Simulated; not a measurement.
## Bi_Si (−1) in a 126-atom cell of Si3N4 (P6_3/m)

One charge state (−1) of a substitutional impurity in Si3N4 (P6_3/m), run in a cell of 126 host atoms with 1 Si taken out and 1 Bi put in.

Method: plane-wave PAW DFT, PBEsol; relaxation and single points of a defect supercell at fixed charge in a uniform background.

## Step 1: The starting structure

The cell holds 126 atoms: 53 Si, 72 N and 1 Bi. Its edges and angles: a = 13.206 Å, b = 13.206 Å, c = 8.731 Å, α = 90.0°, β = 90.0°, γ = 120.0°. It derives from Si3N4 (space group P6_3/m). Nearest the centre at fractional (0.353, 0.473, 0.583): Bi44 at 0.00 Å, N62 at 1.73 Å, N113 at 1.74 Å, N71 at 1.74 Å, N67 at 1.74 Å, Si86 at 2.91 Å, Si2 at 2.91 Å, Si56 at 3.00 Å. The cell carries charge −1.

The host's dielectric constants go in as inputs: (4.29, 4.29, 4.37) for the electrons alone, (8.29, 8.29, 8.25) with the ions, from a response run on this crystal (DFPT, PBEsol) at that run's own cell.

The cell's shortest repeat is 8.7 Å.

## Step 2: Relaxation, PBEsol

Each atom starts 0.05 Å or so off its site in a random direction: a symmetric start keeps its symmetry, and would miss off-centre moves and Jahn–Teller distortions. Forces are taken at one point at (¼, ¼, ¼). The cell holds 1 electron more than the neutral one, with a uniform background that keeps it neutral on the whole.

The input, qm1.relax/input.yaml:

```yaml
crystal:
  lattice:
    - [11.43668588, 6.60297367, 0.0]
    - [-11.43668588, 6.60297367, 0.0]
    - [0.0, 0.0, 8.73076733]
  atoms:
    - { symbol: Si, position: [0.01950046, 0.80655545, 0.25] }
    - { symbol: Si, position: [0.3528338, 0.47322211, 0.25] }
    - { symbol: Si, position: [0.68616713, 0.13988878, 0.25] }
    - { symbol: Si, position: [0.21294502, 0.01950046, 0.08333333] }
    - { symbol: Si, position: [0.54627835, 0.68616713, 0.08333333] }
    - { symbol: Si, position: [0.87961168, 0.3528338, 0.08333333] }
    - { symbol: Si, position: [0.13988878, 0.45372165, 0.08333333] }
    - { symbol: Si, position: [0.47322211, 0.12038832, 0.08333333] }
    - { symbol: Si, position: [0.80655545, 0.78705498, 0.08333333] }
    - { symbol: Si, position: [0.19344455, 0.21294502, 0.25] }
    - { symbol: Si, position: [0.52677789, 0.87961168, 0.25] }
    - { symbol: Si, position: [0.86011122, 0.54627835, 0.25] }
    - { symbol: Si, position: [0.12038832, 0.6471662, 0.25] }
    - { symbol: Si, position: [0.45372165, 0.31383287, 0.25] }
    - { symbol: Si, position: [0.78705498, 0.98049954, 0.25] }
    - { symbol: Si, position: [0.31383287, 0.86011122, 0.08333333] }
    - { symbol: Si, position: [0.6471662, 0.52677789, 0.08333333] }
    - { symbol: Si, position: [0.98049954, 0.19344455, 0.08333333] }
    - { symbol: "N", position: [0.0, 0.66666667, 0.25] }
    - { symbol: "N", position: [0.33333333, 0.33333333, 0.25] }
    - { symbol: "N", position: [0.66666667, 0.0, 0.25] }
    - { symbol: "N", position: [0.0, 0.33333333, 0.08333333] }
    - { symbol: "N", position: [0.33333333, 0.0, 0.08333333] }
    - { symbol: "N", position: [0.66666667, 0.66666667, 0.08333333] }
    - { symbol: "N", position: [0.21345843, 0.45653274, 0.25] }
    - { symbol: "N", position: [0.54679176, 0.12319941, 0.25] }
    - { symbol: "N", position: [0.8801251, 0.78986608, 0.25] }
    - { symbol: "N", position: [0.09025902, 0.8801251, 0.08333333] }
    - { symbol: "N", position: [0.42359235, 0.54679176, 0.08333333] }
    - { symbol: "N", position: [0.75692569, 0.21345843, 0.08333333] }
    - { symbol: "N", position: [0.12319941, 0.57640765, 0.08333333] }
    - { symbol: "N", position: [0.45653274, 0.24307431, 0.08333333] }
    - { symbol: "N", position: [0.78986608, 0.90974098, 0.08333333] }
    - { symbol: "N", position: [0.21013392, 0.09025902, 0.25] }
    - { symbol: "N", position: [0.54346726, 0.75692569, 0.25] }
    - { symbol: "N", position: [0.87680059, 0.42359235, 0.25] }
    - { symbol: "N", position: [0.1198749, 0.21013392, 0.08333333] }
    - { symbol: "N", position: [0.45320824, 0.87680059, 0.08333333] }
    - { symbol: "N", position: [0.78654157, 0.54346726, 0.08333333] }
    - { symbol: "N", position: [0.24307431, 0.78654157, 0.25] }
    - { symbol: "N", position: [0.57640765, 0.45320824, 0.25] }
    - { symbol: "N", position: [0.90974098, 0.1198749, 0.25] }
    - { symbol: Si, position: [0.01950046, 0.80655545, 0.58333333] }
    - { symbol: Bi, position: [0.3528338, 0.47322211, 0.58333333] }
    - { symbol: Si, position: [0.68616713, 0.13988878, 0.58333333] }
    - { symbol: Si, position: [0.21294502, 0.01950046, 0.41666667] }
    - { symbol: Si, position: [0.54627835, 0.68616713, 0.41666667] }
    - { symbol: Si, position: [0.87961168, 0.3528338, 0.41666667] }
    - { symbol: Si, position: [0.13988878, 0.45372165, 0.41666667] }
    - { symbol: Si, position: [0.47322211, 0.12038832, 0.41666667] }
    - { symbol: Si, position: [0.80655545, 0.78705498, 0.41666667] }
    - { symbol: Si, position: [0.19344455, 0.21294502, 0.58333333] }
    - { symbol: Si, position: [0.52677789, 0.87961168, 0.58333333] }
    - { symbol: Si, position: [0.86011122, 0.54627835, 0.58333333] }
    - { symbol: Si, position: [0.12038832, 0.6471662, 0.58333333] }
    - { symbol: Si, position: [0.45372165, 0.31383287, 0.58333333] }
    - { symbol: Si, position: [0.78705498, 0.98049954, 0.58333333] }
    - { symbol: Si, position: [0.31383287, 0.86011122, 0.41666667] }
    - { symbol: Si, position: [0.6471662, 0.52677789, 0.41666667] }
    - { symbol: Si, position: [0.98049954, 0.19344455, 0.41666667] }
    - { symbol: "N", position: [0.0, 0.66666667, 0.58333333] }
    - { symbol: "N", position: [0.33333333, 0.33333333, 0.58333333] }
    - { symbol: "N", position: [0.66666667, 0.0, 0.58333333] }
    - { symbol: "N", position: [0.0, 0.33333333, 0.41666667] }
    - { symbol: "N", position: [0.33333333, 0.0, 0.41666667] }
    - { symbol: "N", position: [0.66666667, 0.66666667, 0.41666667] }
    - { symbol: "N", position: [0.21345843, 0.45653274, 0.58333333] }
    - { symbol: "N", position: [0.54679176, 0.12319941, 0.58333333] }
    - { symbol: "N", position: [0.8801251, 0.78986608, 0.58333333] }
    - { symbol: "N", position: [0.09025902, 0.8801251, 0.41666667] }
    - { symbol: "N", position: [0.42359235, 0.54679176, 0.41666667] }
    - { symbol: "N", position: [0.75692569, 0.21345843, 0.41666667] }
    - { symbol: "N", position: [0.12319941, 0.57640765, 0.41666667] }
    - { symbol: "N", position: [0.45653274, 0.24307431, 0.41666667] }
    - { symbol: "N", position: [0.78986608, 0.90974098, 0.41666667] }
    - { symbol: "N", position: [0.21013392, 0.09025902, 0.58333333] }
    - { symbol: "N", position: [0.54346726, 0.75692569, 0.58333333] }
    - { symbol: "N", position: [0.87680059, 0.42359235, 0.58333333] }
    - { symbol: "N", position: [0.1198749, 0.21013392, 0.41666667] }
    - { symbol: "N", position: [0.45320824, 0.87680059, 0.41666667] }
    - { symbol: "N", position: [0.78654157, 0.54346726, 0.41666667] }
    - { symbol: "N", position: [0.24307431, 0.78654157, 0.58333333] }
    - { symbol: "N", position: [0.57640765, 0.45320824, 0.58333333] }
    - { symbol: "N", position: [0.90974098, 0.1198749, 0.58333333] }
    - { symbol: Si, position: [0.01950046, 0.80655545, 0.91666667] }
    - { symbol: Si, position: [0.3528338, 0.47322211, 0.91666667] }
    - { symbol: Si, position: [0.68616713, 0.13988878, 0.91666667] }
    - { symbol: Si, position: [0.21294502, 0.01950046, 0.75] }
    - { symbol: Si, position: [0.54627835, 0.68616713, 0.75] }
    - { symbol: Si, position: [0.87961168, 0.3528338, 0.75] }
    - { symbol: Si, position: [0.13988878, 0.45372165, 0.75] }
    - { symbol: Si, position: [0.47322211, 0.12038832, 0.75] }
    - { symbol: Si, position: [0.80655545, 0.78705498, 0.75] }
    - { symbol: Si, position: [0.19344455, 0.21294502, 0.91666667] }
    - { symbol: Si, position: [0.52677789, 0.87961168, 0.91666667] }
    - { symbol: Si, position: [0.86011122, 0.54627835, 0.91666667] }
    - { symbol: Si, position: [0.12038832, 0.6471662, 0.91666667] }
    - { symbol: Si, position: [0.45372165, 0.31383287, 0.91666667] }
    - { symbol: Si, position: [0.78705498, 0.98049954, 0.91666667] }
    - { symbol: Si, position: [0.31383287, 0.86011122, 0.75] }
    - { symbol: Si, position: [0.6471662, 0.52677789, 0.75] }
    - { symbol: Si, position: [0.98049954, 0.19344455, 0.75] }
    - { symbol: "N", position: [0.0, 0.66666667, 0.91666667] }
    - { symbol: "N", position: [0.33333333, 0.33333333, 0.91666667] }
    - { symbol: "N", position: [0.66666667, 0.0, 0.91666667] }
    - { symbol: "N", position: [0.0, 0.33333333, 0.75] }
    - { symbol: "N", position: [0.33333333, 0.0, 0.75] }
    - { symbol: "N", position: [0.66666667, 0.66666667, 0.75] }
    - { symbol: "N", position: [0.21345843, 0.45653274, 0.91666667] }
    - { symbol: "N", position: [0.54679176, 0.12319941, 0.91666667] }
    - { symbol: "N", position: [0.8801251, 0.78986608, 0.91666667] }
    - { symbol: "N", position: [0.09025902, 0.8801251, 0.75] }
    - { symbol: "N", position: [0.42359235, 0.54679176, 0.75] }
    - { symbol: "N", position: [0.75692569, 0.21345843, 0.75] }
    - { symbol: "N", position: [0.12319941, 0.57640765, 0.75] }
    - { symbol: "N", position: [0.45653274, 0.24307431, 0.75] }
    - { symbol: "N", position: [0.78986608, 0.90974098, 0.75] }
    - { symbol: "N", position: [0.21013392, 0.09025902, 0.91666667] }
    - { symbol: "N", position: [0.54346726, 0.75692569, 0.91666667] }
    - { symbol: "N", position: [0.87680059, 0.42359235, 0.91666667] }
    - { symbol: "N", position: [0.1198749, 0.21013392, 0.75] }
    - { symbol: "N", position: [0.45320824, 0.87680059, 0.75] }
    - { symbol: "N", position: [0.78654157, 0.54346726, 0.75] }
    - { symbol: "N", position: [0.24307431, 0.78654157, 0.91666667] }
    - { symbol: "N", position: [0.57640765, 0.45320824, 0.91666667] }
    - { symbol: "N", position: [0.90974098, 0.1198749, 0.91666667] }
  host:
    repeats: [1, 1, 3]
    atoms:
      - { symbol: Si, position: [0.01950046, 0.80655545, 0.75] }
      - { symbol: Si, position: [0.3528338, 0.47322211, 0.75] }
      # ... 40 more atoms of the perfect host
total_charge: -1
basis:
  ecutwfc: 420
  xc_grid: 2
hamiltonian:
  xc: pbesol
  pseudopotentials: { kind: paw, paw: { folder: soft_1 }, xc_functional: pbe }
kpoints:
  mp_grid: { grid: [1, 1, 1], shift: [0.25, 0.25, 0.25] }
scf:
  occupations: { method: fixed }
  max_iter: 60
output:
  forces: true
  charged_corrections:
    epsilon: [4.29, 4.29, 4.37]
    static_epsilon: [8.29, 8.29, 8.25]
    defect_position: [0.352834, 0.473222, 0.583333]
relax:
  f_tol: 0.02
  max_steps: 80
  random_displacement: { amplitude: 0.05, seed: 2106 }
checkpoint:
  write: "../qm1.relax.run"
  compress: false
  write_wavefunctions: true
  write_every: 100000
```

Started as:

```console
$ dft run input.yaml --threads 4 --pin off --max-ram 15073MiB --backend cpu --events-out ev --progress --plain --runs-dir out
```

Numbers of over 12 decimals in the logs are rounded to 6 here.

What it wrote:

```text
[... repeated set-up lines and file paths are left out, and long positions are rounded to six places ...]
Engine: dft, x86_64-unknown-linux-gnu
Pseudopotentials: kind: paw
Pseudopotential: Si, paw, valence charge 4, recommended cutoff 420 eV (normal), soft_1/Si.paw
Pseudopotential: N, paw, valence charge 5, recommended cutoff 420 eV (normal), soft_1/N.paw
Pseudopotential: Bi, paw, valence charge 15, recommended cutoff 420 eV (normal), soft_1/Bi.paw
Functional definition: PBEsol
  exchange = pbesol_x
  correlation = pbesol_c
Crystal: 126 atoms, lattice volume = 1318.628 Å³
Basis set: ecut = 420 eV, 25805 PW (Γ), exchange–correlation on 180×180×120 points (8 copies of the dense FFT grid, shifted against one another)
Bands: 420, of which v1, the nominal top of the filled ones, is band 294 counted from 1 (293 counted from 0)
Symmetry: 1 space group operations
k-points: 1
Non-local potential: Si, projectors of the file, l = 0: 2, l = 1: 2, l = 2: 1
Non-local potential: N, projectors of the file, l = 0: 2, l = 1: 2, l = 2: 1
Non-local potential: Bi, projectors of the file, l = 0: 2, l = 1: 2, l = 2: 2, l = 3: 1
PAW form: soft (Blöchl's): semilocal exchange-correlation on the pseudo side does not see the compensation charge
PAW frozen core: Si, regenerated for the run's functional, and the local potential with it (the file was generated under x = pbe(κ = 0.804, μ = 0.219515), c = pbe(β = 0.066725))
PAW frozen core: N, regenerated for the run's functional, and the local potential with it (the file was generated under x = pbe(κ = 0.804, μ = 0.219515), c = pbe(β = 0.066725))
PAW frozen core: Bi, regenerated for the run's functional, and the local potential with it (the file was generated under x = pbe(κ = 0.804, μ = 0.219515), c = pbe(β = 0.066725))
PAW one-centre angular grid: Si, 110 points (default); XC on 64 Gauss nodes
PAW one-centre angular grid: N, 110 points (default); XC on 64 Gauss nodes
PAW one-centre angular grid: Bi, 590 points (default); XC on 64 Gauss nodes
Initial density: superposition of atomic densities (chi_scale 0.1, normalization cell, long waves kept (reshape's long-wave potential 0.22 eV rms))
Initial wavefunctions: pseudopotential atomic-orbital guess
Functional: x = pbesol(κ = 0.804, μ = 0.123457), c = pbesol(β = 0.046)
SCF iter   1: F=—  HF=-72647.407904 eV  |F-HF|=—  |Δ(HF+E_count)|=         —  Δρ=1.48e-1  dr2=3.06e2  ethr=3.10e-3  ⟨swp⟩=6.0  Hψ=1665  notcnv=0  defer=123
preconditioner: auto → Resta (q_TF=auto, 2.385 Å⁻¹)  ε∞=3.6  [insulator: Δε(μ)=1.106 eV  Ē_g=15.360 eV  n_scr=282 (ndim 8)  ℏωp=24.6 eV  f_vac=0.010  ε∞_Penn≈3.6]
SCF iter   2: F=—  HF=-72556.163648 eV  |F-HF|=—  |Δ(HF+E_count)|=    9.12e1  Δρ=4.89e-2  dr2=1.98e1  ethr=3.10e-3  ⟨swp⟩=5.0  Hψ=955  notcnv=0  defer=124
SCF iter   3: F=—  HF=-72552.816275 eV  |F-HF|=—  |Δ(HF+E_count)|=    3.35e0  Δρ=2.55e-2  dr2=6.69e0  ethr=3.10e-3  ⟨swp⟩=4.0  Hψ=803  notcnv=0  defer=122
SCF iter   4: F=—  HF=-72552.456988 eV  |F-HF|=—  |Δ(HF+E_count)|=   3.59e-1  Δρ=1.20e-2  dr2=4.10e0  ethr=1.14e-3  ⟨swp⟩=4.0  Hψ=1032  notcnv=0  defer=124
SCF iter   5: F=—  HF=-72551.808364 eV  |F-HF|=—  |Δ(HF+E_count)|=   6.49e-1  Δρ=3.93e-3  dr2=5.05e-1  ethr=6.96e-4  ⟨swp⟩=5.0  Hψ=368  notcnv=0  defer=124
SCF iter   6: F=—  HF=-72551.861772 eV  |F-HF|=—  |Δ(HF+E_count)|=   5.34e-2  Δρ=4.24e-3  dr2=8.10e-1  ethr=8.59e-5  ⟨swp⟩=3.0  Hψ=655  notcnv=0  defer=124
SCF iter   7: F=—  HF=-72551.824239 eV  |F-HF|=—  |Δ(HF+E_count)|=   3.75e-2  Δρ=1.73e-3  dr2=1.00e-1  ethr=8.59e-5  ⟨swp⟩=3.0  Hψ=305  notcnv=0  defer=124
SCF iter   8: F=—  HF=-72551.844106 eV  |F-HF|=—  |Δ(HF+E_count)|=   1.99e-2  Δρ=3.27e-3  dr2=5.99e-1  ethr=1.70e-5  ⟨swp⟩=4.0  Hψ=524  notcnv=0  defer=124  recentre
SCF iter   9: F=—  HF=-72551.823386 eV  |F-HF|=—  |Δ(HF+E_count)|=   2.07e-2  Δρ=5.43e-4  dr2=8.56e-3  ethr=1.70e-5  ⟨swp⟩=4.0  Hψ=307  notcnv=0  defer=124
[...]
relax step  20: F+E_penalty+E_count = -72570.21250539 eV  Δ(F+E_penalty+E_count) = -3.967e-2 eV  max|allowed force component| = 3.065e-1 eV/Å  Δτ_max = 0.0911 Å  (5 SCF iters, dr2 threshold 1.00e-4 eV, accepted)
relax step  22: F+E_penalty+E_count = -72570.24189837 eV  Δ(F+E_penalty+E_count) = -2.936e-3 eV  max|allowed force component| = 3.494e-2 eV/Å  Δτ_max = 0.0162 Å  (5 SCF iters, dr2 threshold 2.52e-6 eV, accepted)
relax step  23: F+E_penalty+E_count = -72570.24246303 eV  Δ(F+E_penalty+E_count) = -5.647e-4 eV  max|allowed force component| = 7.073e-3 eV/Å  Δτ_max = 0.0071 Å  (6 SCF iters, accepted)
NSCF: frozen V_eff on 1 k-points
[...]
SCF converged after 6 iterations
Free energy (F): -72570.242463 eV
Harris-Foulkes:  -72570.242463 eV  (|F-HF|=1.15e-9)
Internal energy: -72570.242463 eV  (E = F + TS)
E sigma→0 (E₀):  -72570.242463 eV
Fermi energy:    9.133380 eV
--- Per-component energies (eV) ---
  E_band       = 482.653050
  E_kinetic    = 12187.706342
  E_local      = -19357.935511  (includes V_loc(G=0)·N_el)
  E_nonlocal   = 4070.459198
  E_hartree    = 6854.138420
  E_xc         = -7483.405112
  E_vxc        = -8233.843592  (∫ρ·V_xc dr)
  E_paw        = -45807.497349  (= ΣΔE_a)
  E_vpaw       = -1892.073843  (= ΣTr[D̂ρ^β])
  E_aug_tail   = 0.064766  (compensation charges beyond the density's cutoff)
  E_ewald      = -23037.558843
  E_core_change = 3.785626  (= ΣΔE_core)
  E_smearing   = -0.000000  (= −TS)
  E_closure    = 0.000000  (closes the sum)
  E_deformation_potential = -16.477627  (in the stress; not in F)
  Σ components = -72570.242463   (vs F -72570.242463, Δ=0.00e0)
--- Forces (eV/Å), atoms counted from 1 ---
  atom   1  Si     0.00107696     0.00006179     0.00205807
  atom   2  Si     0.00506423     0.00315030    -0.00029171
  [... 41 atoms left out ...]
  atom  44  Bi    -0.00402001    -0.00444126    -0.00138016
  [... 2 atoms left out ...]
  atom  47  Si     0.00369367     0.00707283    -0.00505630
  [... 4 atoms left out ...]
  atom  52  Si     0.00015330    -0.00189237    -0.00096906
  [... 3 atoms left out ...]
  atom  56  Si    -0.00092949     0.00160384     0.00064157
  [... 5 atoms left out ...]
  atom  62  N      0.00087226     0.00382985    -0.00068174
  [... 4 atoms left out ...]
  atom  67  N      0.00038066     0.00010616     0.00089856
  [... 3 atoms left out ...]
  atom  71  N     -0.00031813    -0.00522687     0.00155064
  [... 14 atoms left out ...]
  atom  86  Si     0.00121104     0.00318596    -0.00248516
  [... 26 atoms left out ...]
  atom 113  N      0.00064285    -0.00285358     0.00264109
  [... 13 atoms left out ...]
  max |Σ_I F_I| component: 3.36e-5 eV/Å
--- Charged-cell corrections in eV (Makov–Payne, q = -1.000 e, ε = [8.290, 8.290, 8.250]) ---
  F (periodic)     = -72570.242463  (uncorrected; the corrections below are reported, never added to it)
  E_corr1          = +0.218289  (monopole, q²α_M/2ε̄L, of the cell on which ε is isotropic)
  F Makov-Payne    = -72570.024174  (F + E_corr1; no measured alignment; for a localised charge, not one spread in a band: unchecked)
  no potential alignment in this run, which stands beside a crystal: run the host's input off dft write-host-input, and read the two finished runs by dft place-levels (neither reads a slab, a wire or a sheet, whose cell leaves a vacuum)
--- Band table (eV) ---
  k-point 0: bands = ["-13.8777", "-13.8760", "-13.7150", "-13.6843", [... 412 left out ...] "17.3206", "17.3371", "17.3785", "17.3996"]
--- Relaxed structure (23 steps of the walk, 22 accepted, 0 SCFs on fresh bases) ---
  F+E_penalty+E_count = -72570.24246303 eV   max|allowed force component| = 7.073e-3 eV/Å
  atoms:
    - { symbol: Si, position: [0.021390, 0.805056, 0.249215] }
    - { symbol: Si, position: [0.353192, 0.475256, 0.254699] }
    [... 41 atoms left out ...]
    - { symbol: Bi, position: [0.341853, 0.606275, 0.583513] }
    [... 2 atoms left out ...]
    - { symbol: Si, position: [0.558492, 0.691274, 0.409860] }
    [... 4 atoms left out ...]
    - { symbol: Si, position: [0.199232, 0.217964, 0.583437] }
    [... 3 atoms left out ...]
    - { symbol: Si, position: [0.448517, 0.314356, 0.583429] }
    [... 5 atoms left out ...]
    - { symbol: N, position: [0.332657, 0.328078, 0.583466] }
    [... 4 atoms left out ...]
    - { symbol: N, position: [0.188208, 0.435086, 0.583425] }
    [... 3 atoms left out ...]
    - { symbol: N, position: [0.429395, 0.562613, 0.405288] }
    [... 14 atoms left out ...]
    - { symbol: Si, position: [0.353209, 0.475247, 0.912218] }
    [... 26 atoms left out ...]
    - { symbol: N, position: [0.429414, 0.562568, 0.761590] }
    [... 13 atoms left out ...]
```

Elapsed: 11 min, on 4 threads of Intel Xeon Platinum 8259CL at 2.50GHz (Skylake/Cascade Lake), shared host; peak memory 3.2 GiB.

Step by step (22 of 23):

| step | energy less that of the first step (eV) | largest force component (eV/Å) |
| --- | --- | --- |
| 1 | 0.0000 | 15.2804 |
| 2 | -10.4636 | 7.5898 |
| 3 | -16.1569 | 1.7167 |
| 4 | -16.9645 | 0.5843 |
| 5 | -17.0776 | 0.2207 |
| 6 | -17.1049 | 0.2753 |
| 7 | -17.1205 | 0.0904 |
| 8 | -17.1428 | 0.2793 |
| 9 | -17.1252 | 0.3497 |
| 10 | -17.1683 | 0.1808 |
| 11 | -17.1938 | 0.3010 |
| 13 | -17.3394 | 0.2626 |
| 14 | -17.3831 | 0.4431 |
| 15 | -17.4892 | 0.5193 |
| 16 | -17.6816 | 0.5267 |
| 17 | -17.9224 | 0.7232 |
| 18 | -18.1700 | 0.6901 |
| 19 | -18.3497 | 0.8851 |
| 20 | -18.3894 | 0.3065 |
| 21 | -18.4159 | 0.1449 |
| 22 | -18.4188 | 0.0349 |
| 23 | -18.4194 | 0.0071 |

Relaxation step 9 was tried and not accepted.

The atoms that moved most (Å, from the sites as typed, ahead of the random displacement, the mean shift of all atoms taken out):

| atom | dx | dy | dz | length |
| --- | --- | --- | --- | --- |
| Bi44 | -1.649 | 0.808 | 0.001 | 1.836 |
| N67 | -0.045 | -0.306 | 0.000 | 0.309 |
| N71 | -0.116 | 0.145 | -0.100 | 0.211 |
| N113 | -0.115 | 0.145 | 0.100 | 0.211 |
| N77 | 0.094 | 0.133 | 0.000 | 0.163 |
| Si91 | 0.000 | -0.161 | 0.014 | 0.162 |
| Si49 | 0.000 | -0.161 | -0.014 | 0.162 |
| N119 | 0.050 | 0.146 | 0.032 | 0.157 |

The largest force component ends at 0.0071 eV/Å, within the tolerance of 0.02 eV/Å. The energy fell by 18.42 eV, counted from the randomly displaced start.

Neighbours of Bi44 at the end:

| atom | distance (Å) |
| --- | --- |
| N67 | 2.154 |
| N113 | 2.181 |
| N71 | 2.181 |
| N77 | 2.549 |
| Si89 | 2.921 |
| Si47 | 2.921 |
| Si91 | 2.958 |
| Si49 | 2.958 |

(Continued in part 2 of 2.)

[Logs are printed without paths, hosts, clocks, repeated set-up lines and the standing remarks that a program may print on its own settings, such as how far it seeks lower states.]

[Hosts, paths, dates, database ids (printed as entryN), source tags and the programs' standing remarks are cut or masked in the printed files.]

[A defect's name tells the site on which it was built; relaxed atoms can leave that site.]

[For some hosts the program warned that the k-mesh of the response run may be too coarse for force constants and the static dielectric constant; such warnings are not shown here.]
